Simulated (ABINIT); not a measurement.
SrCl2 (Fm-3m), treated twice.

```cif
data_structure
_symmetry_space_group_name_H-M 'P 1'
_symmetry_Int_Tables_number 1
_cell_length_a 4.9333
_cell_length_b 4.9333
_cell_length_c 4.9333
_cell_angle_alpha 60.000
_cell_angle_beta 60.000
_cell_angle_gamma 60.000
_cell_volume 84.90
loop_
_atom_site_label
_atom_site_type_symbol
_atom_site_fract_x
_atom_site_fract_y
_atom_site_fract_z
_atom_site_occupancy
Sr1 Sr 0.00000 0.00000 0.00000 1
Cl2 Cl 0.25000 0.25000 0.25000 1
Cl3 Cl 0.75000 0.75000 0.75000 1
```

The cell and positions come from the Crystallography Open Database and are kept as given unless a step says otherwise.

The first (ABINIT, G0W0 on PBE, norm-conserving files, 2×2×2 mesh, 68 bands, screening to 106.1 eV, Godby-Needs plasmon pole) moved the gap on the mesh from 5.34 eV to 7.24 eV.

**Question.** What gap does the second give (ABINIT, evGW on PBE, norm-conserving files, 2×2×2 mesh, 68 bands, screening to 106.1 eV, Godby-Needs plasmon pole, carried to self-consistency)?

7.96 eV, that is +0.72 eV from the first. Updating W too weakens the screening and widens the gap further.

The 2×2×2 mesh is coarse for this cell, which bears on the long-range parts of exchange and screening.

In the updated screening the q = 0 part is built from Kohn-Sham bands under a rigid shift, the other q from the quasiparticle levels.

Wall times in the study that this comes from, which may hold more runs than are used here (ABINIT, PBE, SrCl2, 3 atoms, cutoff 28 Ha), all on 4 MPI ranks of Arm Neoverse V2, shared host:

| run | k-mesh | bands | screening cutoff | frequencies | runs | wall time |
| --- | --- | --- | --- | --- | --- | --- |
| SCF | 6×6×6 | – | – | – | 1 | 10 s |
| states at fixed density | 2×2×2 | 74 | – | – | 1 | 7.3 s |
| screening | 2×2×2 | 68 | 3.9 Ha | plasmon pole | 1 | 3.4 s |
| G0W0 self-energy | 2×2×2 | 68 | 3.9 Ha | plasmon pole | 1 | 3.4 s |
| screening, one cycle | 2×2×2 | 68 | 3.9 Ha | plasmon pole | 6 | 2.4 to 3.1 s each |
| evGW self-energy, one cycle | 2×2×2 | 68 | 3.9 Ha | plasmon pole | 3 | 6.2 s each |

Each time is that of one step. Some steps read the files of earlier runs, which need not all be listed here.

[Paths, hosts, dates, memory and timing lines, banners, echoed tables and standing remarks are left out of the program output.]

[Logs are printed without paths, hosts, clocks, repeated set-up lines and the standing remarks that a program may print on its own settings, such as how far it seeks lower states.]

[Runs of the session that timed out or met a known fault of the program may be left out.]

[Hosts, paths, dates, database ids (printed as entryN), source tags and the programs' standing remarks are cut or masked in the printed files.]

[G0W0 gaps are taken among the corrected bands and points alone; a level outside them can change the order at an edge.]

[Where the unnamed code stands beside ABINIT at settings called matched, ABINIT's density can come from a denser mesh and the files from another edition; pairs whose starting gaps differed by over 0.03 eV were left out, so agreement reads better than it is.]
